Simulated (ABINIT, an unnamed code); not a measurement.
# How the form of the self-energy moves the gap of CuCl (R3m)

Aim: compare treatments of exchange, screening and correlation for the gap of CuCl (R3m).

Main program and level: ABINIT 10.8.3; LDA and many-body steps on it, plane waves.

In doubt: a PseudoDojo file used here is known to give poor structures and forces, which bears on pressures, cells, forces and phonons.

## Step 1: The starting structure

The structure is trigonal, space group R3m (No. 160). Conventional cell: a = 3.834 Å, b = 3.834 Å, c = 9.206 Å, α = 90.00°, β = 90.00°, γ = 120.00°. Cu has 4 Cl at 2.32 to 2.38 Å nearest. Cl has 4 Cu at 2.32 to 2.38 Å nearest. Farther neighbours and most contacts between anions are not listed.

As a file:

```cif
data_structure
_symmetry_space_group_name_H-M 'P 1'
_symmetry_Int_Tables_number 1
_cell_length_a 3.7837
_cell_length_b 3.7837
_cell_length_c 3.7837
_cell_angle_alpha 60.886
_cell_angle_beta 60.886
_cell_angle_gamma 60.886
_cell_volume 39.07
loop_
_atom_site_label
_atom_site_type_symbol
_atom_site_fract_x
_atom_site_fract_y
_atom_site_fract_z
_atom_site_occupancy
Cu1 Cu 0.98729 0.98729 0.98729 1
Cl2 Cl 0.24571 0.24571 0.24571 1
```

The cell and positions are those that the Materials Project relaxed with its own functionals (PBE, PBE+U or r2SCAN), kept fixed. This is not the form that CuCl usually takes at ambient conditions.

## Step 2: Empty states on the mesh, 4×4×4 mesh, 109 bands

This step: ABINIT 10.8.3; DFT, LDA, plane waves, norm-conserving pseudopotentials.

The sums over transitions need many empty states on a uniform mesh; this step solves for them.

File run.abi:

```
acell 3*1.0 Angstrom
rprim 
  1.917158992637 1.106872260478 3.068559507900
  -1.917158992637 1.106872260478 3.068559507900
  -0.000000000000 -2.213744520957 3.068559507900
ntypat 2
znucl 29 17
natom 2
typat 1 2
xred 
  0.987294000000 0.987294000000 0.987294000000
  0.245706000000 0.245706000000 0.245706000000
pp_dirpath "pseudos"
pseudos "Cu.upf, Cl.upf"
ecut 38
ngkpt 4 4 4
nshiftk 1
shiftk 0 0 0
kptopt 1
chksymbreak 0
irdden 1
istwfk *1
nband 109
prtvol 0
optdriver 6
gwr_task "HDIAGO"
paral_kgb 0
occopt 1
indata_prefix "in"
outdata_prefix "out"
tmpdata_prefix "tmp"
```

Run with:

```console
$ OMP_NUM_THREADS=1 mpirun -n 4 abinit run.abi > log
```

Log:

```text
.Version 10.8.3 of ABINIT. v10.8.2 released Aug 2026.

 Symmetries : space group R3 m (#160); Bravais hR (rhombohedral)
[... echo of the input left out ...]
== DATASET  1 ==================================================================
-   mpi_nproc: 4, omp_nthreads: 1 (-1 if OMP is not activated)

--- !DatasetInfo
iteration_state: {dtset: 1, }
dimensions: {natom: 2, nkpt: 13, mband: 109, nsppol: 1, nspinor: 1, nspden: 1, mpw: 2970, }
cutoff_energies: {ecut:  38.0, pawecutdg:  -1.0, }
[...]
Direct band gap semiconductor
 Fundamental gap:     0.395 (eV)
   VBM:     4.199 (eV) at k: [ 0.0000E+00,  0.0000E+00,  0.0000E+00]
   CBM:     4.594 (eV) at k: [ 0.0000E+00,  0.0000E+00,  0.0000E+00]
 Direct gap:         0.395 (eV) at k: [ 0.0000E+00,  0.0000E+00,  0.0000E+00]

== END DATASET(S) ==============================================================
================================================================================

 -outvars: echo values of variables after computation  --------
           etotal      0.0000000000E+00
            nband         109
             nkpt          13
          spgroup         160
 [... the other variables as echoed above ...]

 Calculation completed.
```

Wall time 75 s (4 MPI ranks of Arm Neoverse V1, shared host); peak memory 2.1 GiB; 5 min of CPU time.

This step gave:

```
gap                                                           : 0.3953 eV
k of the valence top                                          : 0, 0, 0
k of the conduction bottom                                    : 0, 0, 0
least direct gap                                              : 0.3953 eV
k points computed                                             : 13
lowest point of the top converged band, above the valence top : 89.1996 eV
```

On this mesh the gap is 0.395 eV.

The density comes from a self-consistent run that is not shown.

## Step 3: Screening, 4×4×4 mesh, 49 bands, screening to 114.3 eV

The RPA dielectric matrix is built and inverted for each q.

This step: RPA screening on LDA, plane waves, norm-conserving pseudopotentials.

run.abi: that of step 2 with these lines changed.

```diff
@@ -20,10 +20,11 @@
 chksymbreak 0
-irdden 1
 istwfk *1
-nband 109
-prtvol 0
-optdriver 6
-gwr_task "HDIAGO"
-paral_kgb 0
 occopt 1
+irdwfk 1
+optdriver 3
+nband 49
+ecuteps 4.2
+inclvkb 2
+awtr 1
+symchi 1
 indata_prefix "in"
```

Log:

```text
.Version 10.8.3 of ABINIT. v10.8.2 released Aug 2026.

 Symmetries : space group R3 m (#160); Bravais hR (rhombohedral)
[... echo of the input left out ...]
== DATASET  1 ==================================================================
-   mpi_nproc: 4, omp_nthreads: 1 (-1 if OMP is not activated)

--- !DatasetInfo
iteration_state: {dtset: 1, }
dimensions: {natom: 2, nkpt: 13, mband: 49, nsppol: 1, nspinor: 1, nspden: 1, mpw: 2970, }
cutoff_energies: {ecut:  38.0, pawecutdg:  -1.0, }
electrons: {nelect:   2.60000000E+01, charge:   0.00000000E+00, occopt:   1.00000000E+00, tsmear:   1.00000000E-02, }

 SCREENING: Calculation of the susceptibility and dielectric matrices

 Based on a program developped by R.W. Godby, V. Olevano, G. Onida, and L. Reining.
 Incorporated in ABINIT by V. Olevano, G.-M. Rignanese, and M. Torrent.
.Using double precision arithmetic ; gwpc =  8

[... cell and pseudopotentials left out ...]
--------------------------------------------------------------------------------

 ==== K-mesh for the wavefunctions ====
 Number of points in the irreducible wedge :    13
[... list of points left out ...]
 Together with  6 symmetry operations and time-reversal symmetry
 yields    64 points in the full Brillouin Zone.

 ==== Q-mesh for the screening function ====
 Number of points in the irreducible wedge :    13
[... list of points left out ...]
 Together with  6 symmetry operations and time-reversal symmetry
 yields    64 points in the full Brillouin Zone.

 setmesh: FFT mesh size selected  =    27x   27x   27
          total number of points  =        19683

 vcoul_init : cutoff-mode = AUXILIARY_FUNCTION
 q-points for optical limit:   1
     1)      0.000010    0.000020    0.000030

- screening: taking advantage of time-reversal symmetry
- Maximum band index for partially occupied states nbvw = 13
- Remaining bands to be divided among processors   nbcw = 36
- Number of bands treated by each node ~9

 Number of electrons calculated from density =   26.0000; Expected =   26.0000
 average of density, n =  0.098613
 r_s =    1.3427
 omega_plasma =   30.2917 [eV]

 calculating chi0 at frequencies [eV] :
  1    0.000000E+00    0.000000E+00
  2    0.000000E+00    3.029167E+01

--------------------------------------------------------------------------------
  q-point number  1        q = ( 0.000000, 0.000000, 0.000000) [r.l.u.]
--------------------------------------------------------------------------------
[... chi0 elements left out ...]
 For q-point:  0.000010 0.000020 0.000030
  dielectric constant =  23.7879
  dielectric constant without local fields =  24.3307

  Average fulfillment of the sum rule on Im[epsilon] for q-point    1 :     30.26  [%]
[... wings left out ...]
  q-point number  2        q = ( 0.250000, 0.000000, 0.000000) [r.l.u.]
--------------------------------------------------------------------------------
[... chi0 elements left out ...]
  Average fulfillment of the sum rule on Im[epsilon] for q-point    2 :     40.41  [%]

 [... 11 further q-points ...]
```

Elapsed: 20 s, on 4 MPI ranks; peak memory 0.68 GiB; 81 s of CPU time.

Numbers from this step:

| Item | Value |
| --- | --- |
| ε∞ with local fields, on this mesh, along the program's q direction | 23.79 |
| the same without local fields | 24.33 |
| plasma frequency | 30.29 eV |
| plane waves in the screening matrix | 113 |

Local fields lower ε∞ by 2 %. On a Γ-centred mesh this coarse the value itself is usually too large, while a short band sum pulls it down.

## Step 4: G0W0, Godby-Needs plasmon pole

The self-energy is evaluated for the states that the input lists, and the levels follow from it, in one-shot runs by the linearised quasiparticle equation.

This step: G0W0 on LDA, plane waves, norm-conserving pseudopotentials.

run.abi: that of step 3 with these lines changed.

```diff
@@ -23,8 +23,15 @@
 irdwfk 1
-optdriver 3
+optdriver 4
 nband 49
+gwcalctyp 0
+ecutsigx 38
+symsigma 1
+nkptgw 1
+kptgw 
+  0.0000000000 0.0000000000 0.0000000000
+bdgw 
+  12 16
 ecuteps 4.2
-inclvkb 2
-awtr 1
-symchi 1
+irdscr 1
+ppmodel 1
 indata_prefix "in"
```

Log:

```text
.Version 10.8.3 of ABINIT. v10.8.2 released Aug 2026.

 Symmetries : space group R3 m (#160); Bravais hR (rhombohedral)
[... echo of the input left out ...]
== DATASET  1 ==================================================================
-   mpi_nproc: 4, omp_nthreads: 1 (-1 if OMP is not activated)

--- !DatasetInfo
iteration_state: {dtset: 1, }
dimensions: {natom: 2, nkpt: 13, mband: 49, nsppol: 1, nspinor: 1, nspden: 1, mpw: 2970, }
cutoff_energies: {ecut:  38.0, pawecutdg:  -1.0, }
electrons: {nelect:   2.60000000E+01, charge:   0.00000000E+00, occopt:   1.00000000E+00, tsmear:   1.00000000E-02, }

 SIGMA: Calculation of the GW corrections

 Based on a program developped by R.W. Godby, V. Olevano, G. Onida, and L. Reining.
 Incorporated in ABINIT by V. Olevano, G.-M. Rignanese, and M. Torrent.
.Using double precision arithmetic ; gwpc =  8

[... cell and pseudopotentials left out ...]
--------------------------------------------------------------------------------

 ==== K-mesh for the wavefunctions ====
 Number of points in the irreducible wedge :    13
[... list of points left out ...]
 Together with  6 symmetry operations and time-reversal symmetry
 yields    64 points in the full Brillouin Zone.

 ==== Q-mesh for screening function ====
 Number of points in the irreducible wedge :    13
[... list of points left out ...]
 Together with  6 symmetry operations and time-reversal symmetry
 yields    64 points in the full Brillouin Zone.

 vcoul_init : cutoff-mode = AUXILIARY_FUNCTION
 q-points for optical limit:   1
     1)      0.000010    0.000020    0.000030
 setmesh: FFT mesh size selected  =    40x   40x   40
          total number of points  =        64000

 Number of electrons calculated from density =   26.0000; Expected =   26.0000
 average of density, n =  0.098613
 r_s =    1.3427
 omega_plasma =   30.2917 [eV]

 === KS Band Gaps ===
  >>>> For spin  1
   Minimum direct gap =   0.3953 [eV], located at k-point      :   0.0000  0.0000  0.0000
   Fundamental gap    =   0.3953 [eV], Top of valence bands at :   0.0000  0.0000  0.0000
                                       Bottom of conduction at :   0.0000  0.0000  0.0000
 SIGMA fundamental parameters:
 PLASMON POLE MODEL  1
 number of plane-waves for SigmaX                 2921
 number of plane-waves for SigmaC and W            113
 number of plane-waves for wavefunctions          2921
 number of bands                                    49
 number of independent spin polarizations            1
 number of spinorial components                      1
 number of k-points in IBZ                          13
 number of q-points in IBZ                          13
 number of symmetry operations                       6
 number of k-points in BZ                           64
 number of q-points in BZ                           64
 number of frequencies for dSigma/dE                 9
 frequency step for dSigma/dE [eV]                0.25
 number of omega for Sigma on real axis              0
 max omega for Sigma on real axis  [eV]           0.00
 zcut for avoiding poles [eV]                     0.10

 EPSILON^-1 parameters (SCR file):
 dimension of the eps^-1 matrix on file            113
 dimension of the eps^-1 matrix used               113
 number of plane-waves for wavefunctions          2921
 number of bands                                    49
 number of q-points in IBZ                          13
 number of frequencies                               2
 number of real frequencies                          1
 number of imag frequencies                          1

 matrix elements of self-energy operator (all in [eV])

 Perturbative Calculation

--- !SelfEnergy_ee
iteration_state: {dtset: 1, }
kpoint     : [   0.000,    0.000,    0.000, ]
spin       : 1
KS_gap     :    0.395
QP_gap     :    1.537
Delta_QP_KS:    1.142
data: !SigmaeeData |
     Band     E0 <VxcDFT>   SigX SigC(E0)      Z dSigC/dE  Sig(E)    E-E0       E
       12   4.199 -28.327 -35.313   6.421   0.739  -0.354 -28.745  -0.417   3.781
       13   4.199 -28.327 -35.313   6.421   0.739  -0.354 -28.745  -0.417   3.781
       14   4.594 -11.479  -6.850  -3.731   0.808  -0.238 -10.754   0.725   5.319
       15  10.662 -11.649  -6.002  -4.249   0.807  -0.239 -10.521   1.128  11.790
       16  10.662 -11.649  -6.002  -4.249   0.807  -0.239 -10.521   1.128  11.790

== END DATASET(S) ==============================================================
================================================================================

 -outvars: echo values of variables after computation  --------
           etotal      0.0000000000E+00
            nband          49
             nkpt          13
          spgroup         160
 [... the other variables as echoed above ...]

 Calculation completed.
```

It took 3.3 s on 4 MPI ranks; peak memory 0.51 GiB; 13 s of CPU time.

This step gave:

```
G0W0 gap on the points computed              : 1.538 eV
starting gap on the mesh                     : 0.3953 eV
k of the valence top                         : 0, 0, 0
k of the conduction bottom                   : 0, 0, 0
Z at the valence top                         : 0.739
Z at the conduction bottom                   : 0.808
least direct G0W0 gap on the computed points : 1.538 eV
```

The gap on the mesh goes from 0.40 eV to 1.54 eV, a correction of +1.14 eV.

## Step 5: G0W0, Engel-Farid plasmon pole

run.abi: that of step 4 with these lines changed.

```diff
@@ -35,3 +35,3 @@
 irdscr 1
-ppmodel 1
+ppmodel 4
 indata_prefix "in"
```

Log:

```text
.Version 10.8.3 of ABINIT. v10.8.2 released Aug 2026.

 Symmetries : space group R3 m (#160); Bravais hR (rhombohedral)
[... echo of the input left out ...]
== DATASET  1 ==================================================================
-   mpi_nproc: 4, omp_nthreads: 1 (-1 if OMP is not activated)

--- !DatasetInfo
iteration_state: {dtset: 1, }
dimensions: {natom: 2, nkpt: 13, mband: 49, nsppol: 1, nspinor: 1, nspden: 1, mpw: 2970, }
cutoff_energies: {ecut:  38.0, pawecutdg:  -1.0, }
electrons: {nelect:   2.60000000E+01, charge:   0.00000000E+00, occopt:   1.00000000E+00, tsmear:   1.00000000E-02, }

 SIGMA: Calculation of the GW corrections

 Based on a program developped by R.W. Godby, V. Olevano, G. Onida, and L. Reining.
 Incorporated in ABINIT by V. Olevano, G.-M. Rignanese, and M. Torrent.
.Using double precision arithmetic ; gwpc =  8

[... cell and pseudopotentials left out ...]
--------------------------------------------------------------------------------

 ==== K-mesh for the wavefunctions ====
 Number of points in the irreducible wedge :    13
[... list of points left out ...]
 Together with  6 symmetry operations and time-reversal symmetry
 yields    64 points in the full Brillouin Zone.

 ==== Q-mesh for screening function ====
 Number of points in the irreducible wedge :    13
[... list of points left out ...]
 Together with  6 symmetry operations and time-reversal symmetry
 yields    64 points in the full Brillouin Zone.

 vcoul_init : cutoff-mode = AUXILIARY_FUNCTION
 q-points for optical limit:   1
     1)      0.000010    0.000020    0.000030
 setmesh: FFT mesh size selected  =    40x   40x   40
          total number of points  =        64000

 Number of electrons calculated from density =   26.0000; Expected =   26.0000
[...]
number of q-points in IBZ                          13
 number of symmetry operations                       6
 number of k-points in BZ                           64
 number of q-points in BZ                           64
 number of frequencies for dSigma/dE                 9
 frequency step for dSigma/dE [eV]                0.25
 number of omega for Sigma on real axis              0
 max omega for Sigma on real axis  [eV]           0.00
 zcut for avoiding poles [eV]                     0.10

 EPSILON^-1 parameters (SCR file):
 dimension of the eps^-1 matrix on file            113
 dimension of the eps^-1 matrix used               113
 number of plane-waves for wavefunctions          2921
 number of bands                                    49
 number of q-points in IBZ                          13
 number of frequencies                               2
 number of real frequencies                          1
 number of imag frequencies                          1

 matrix elements of self-energy operator (all in [eV])

 Perturbative Calculation

--- !SelfEnergy_ee
iteration_state: {dtset: 1, }
kpoint     : [   0.000,    0.000,    0.000, ]
spin       : 1
KS_gap     :    0.395
QP_gap     :    1.381
Delta_QP_KS:    0.986
data: !SigmaeeData |
     Band     E0 <VxcDFT>   SigX SigC(E0)      Z dSigC/dE  Sig(E)    E-E0       E
       12   4.199 -28.327 -35.313   6.444   0.766  -0.305 -28.743  -0.415   3.783
       13   4.199 -28.327 -35.313   6.444   0.766  -0.305 -28.743  -0.415   3.783
       14   4.594 -11.479  -6.850  -3.936   0.824  -0.214 -10.908   0.570   5.164
       15  10.662 -11.649  -6.002  -4.357   0.822  -0.216 -10.588   1.061  11.723
       16  10.662 -11.649  -6.002  -4.357   0.822  -0.216 -10.588   1.061  11.723

== END DATASET(S) ==============================================================
================================================================================

 -outvars: echo values of variables after computation  --------
           etotal      0.0000000000E+00
            nband          49
             nkpt          13
          spgroup         160
 [... the other variables as echoed above ...]

 Calculation completed.
```

It took 3 s on 4 MPI ranks; peak memory 0.26 GiB; 12 s of CPU time.

This step gave:

```yaml
g0w0_gap_on_the_points_computed: 1.381 eV
starting_gap_on_the_mesh: 0.3953 eV
k_of_the_valence_top: 0, 0, 0
k_of_the_conduction_bottom: 0, 0, 0
z_at_the_valence_top: 0.766
z_at_the_conduction_bottom: 0.824
least_direct_g0w0_gap_on_the_computed_points: 1.381 eV
```

Against G0W0 in ABINIT (4×4×4 mesh, 49 bands, screening to 114.3 eV, Godby-Needs plasmon pole), the gap moves by −0.157 eV.

(Part 1 of 2 ends here.)

[Paths, hosts, dates, memory and timing lines, banners, echoed tables and standing remarks are left out of the program output.]

[Logs are printed without paths, hosts, clocks, repeated set-up lines and the standing remarks that a program may print on its own settings, such as how far it seeks lower states.]

[Runs of the session that timed out or met a known fault of the program may be left out.]

[Hosts, paths, dates, database ids (printed as entryN), source tags and the programs' standing remarks are cut or masked in the printed files.]

[G0W0 gaps are taken among the corrected bands and points alone; a level outside them can change the order at an edge.]

[Where the unnamed code stands beside ABINIT at settings called matched, ABINIT's density can come from a denser mesh and the files from another edition; pairs whose starting gaps differed by over 0.03 eV were left out, so agreement reads better than it is.]
